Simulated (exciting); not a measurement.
Consider AlBiO3, space group Pm-3m.

```xyz
5
Lattice="3.7872 0.0000 0.0000 0.0000 3.7872 0.0000 0.0000 0.0000 3.7872" Properties=species:S:1:pos:R:3 pbc="T T T"
Bi    0.0000    0.0000    0.0000
Al    1.8936    1.8936    1.8936
O     0.0000    1.8936    1.8936
O     1.8936    1.8936    0.0000
O     1.8936    0.0000    1.8936
```

Absorber: atom 3, with 2 Al at 1.89 Å (linear, site symmetry 4/mmm). Method: exciting, all-electron LAPW+lo, LDA, exchange and screened direct term (singlet BSE), 4×4×4 shifted k points, 21 conduction bands, |G+q| up to 3 bohr⁻¹, full RPA screening with nempty = 44, Lorentzian half width 0.45 eV.

Question: Predict the O K near-edge structure at this level.

Bound core exciton? Undecided on this mesh: the first bright state (over 5 % of the brightest) lies at 0.39 eV from the Kohn–Sham onset and at -0.33 eV from the lowest bare transition of its own mesh. Maxima (height): 1.4 eV (1.00), 8.1 eV (0.56), 10.6 eV (0.80) and 13.7 eV (0.53).

Energy from the Kohn–Sham onset, core level to the lowest empty state found on the meshes used; Im ε in relative units:

```tsv
E (eV)	Im ε
-3.0	0.02
-2.5	0.03
-2.0	0.04
-1.5	0.05
-1.0	0.07
-0.5	0.12
0.0	0.23
0.5	0.50
1.0	0.84
1.5	1.00
2.0	0.97
2.5	0.74
3.0	0.49
3.5	0.30
4.0	0.19
4.5	0.12
5.0	0.10
5.5	0.10
6.0	0.14
6.5	0.27
7.0	0.38
7.5	0.40
8.0	0.55
8.5	0.49
9.0	0.53
9.5	0.66
10.0	0.78
10.5	0.80
11.0	0.77
11.5	0.66
12.0	0.56
12.5	0.46
13.0	0.47
13.5	0.52
14.0	0.50
14.5	0.42
15.0	0.30
15.5	0.25
16.0	0.22
16.5	0.20
17.0	0.19
17.5	0.21
18.0	0.27
```

A mesh of 64 points doesn't converge binding energies, and fine structure above the first lines is partly noise of the mesh. Exchange and the short-range direct term aren't converged in the kernel cutoff. The zero comes from the unshifted 4×4×4 ground-state mesh; it is exact only where the band minimum lies on that mesh. The Kohn–Sham onset, 502 eV, is no photon energy: the scale needs a rigid shift. Bands and screening come from semilocal DFT, whose small gap overscreens. Vibrations and energy-dependent lifetimes are left out. The structure is a Materials Project entry, computed there, and may be a hypothetical form.

What the underlying runs cost (exciting, LDA, LAPW, AlBiO3, 5 atoms, k-mesh 4×4×4), all on 4 MPI ranks of Intel Xeon at 2.50GHz (Skylake/Cascade Lake), shared host:

| run | empty bands | wall time |
| --- | --- | --- |
| SCF | – | 98 s |
| core-level BSE | 21 | 29 min |

Each time is that of one step. Some steps read the files of earlier runs, which need not all be listed here.

[Banner, clock and machine lines of the logs are left out without a mark of their own.]

[Logs are printed without paths, hosts, clocks, repeated set-up lines and the standing remarks that a program may print on its own settings, such as how far it seeks lower states.]

[Hosts, paths, dates, database ids (printed as entryN), source tags and the programs' standing remarks are cut or masked in the printed files.]
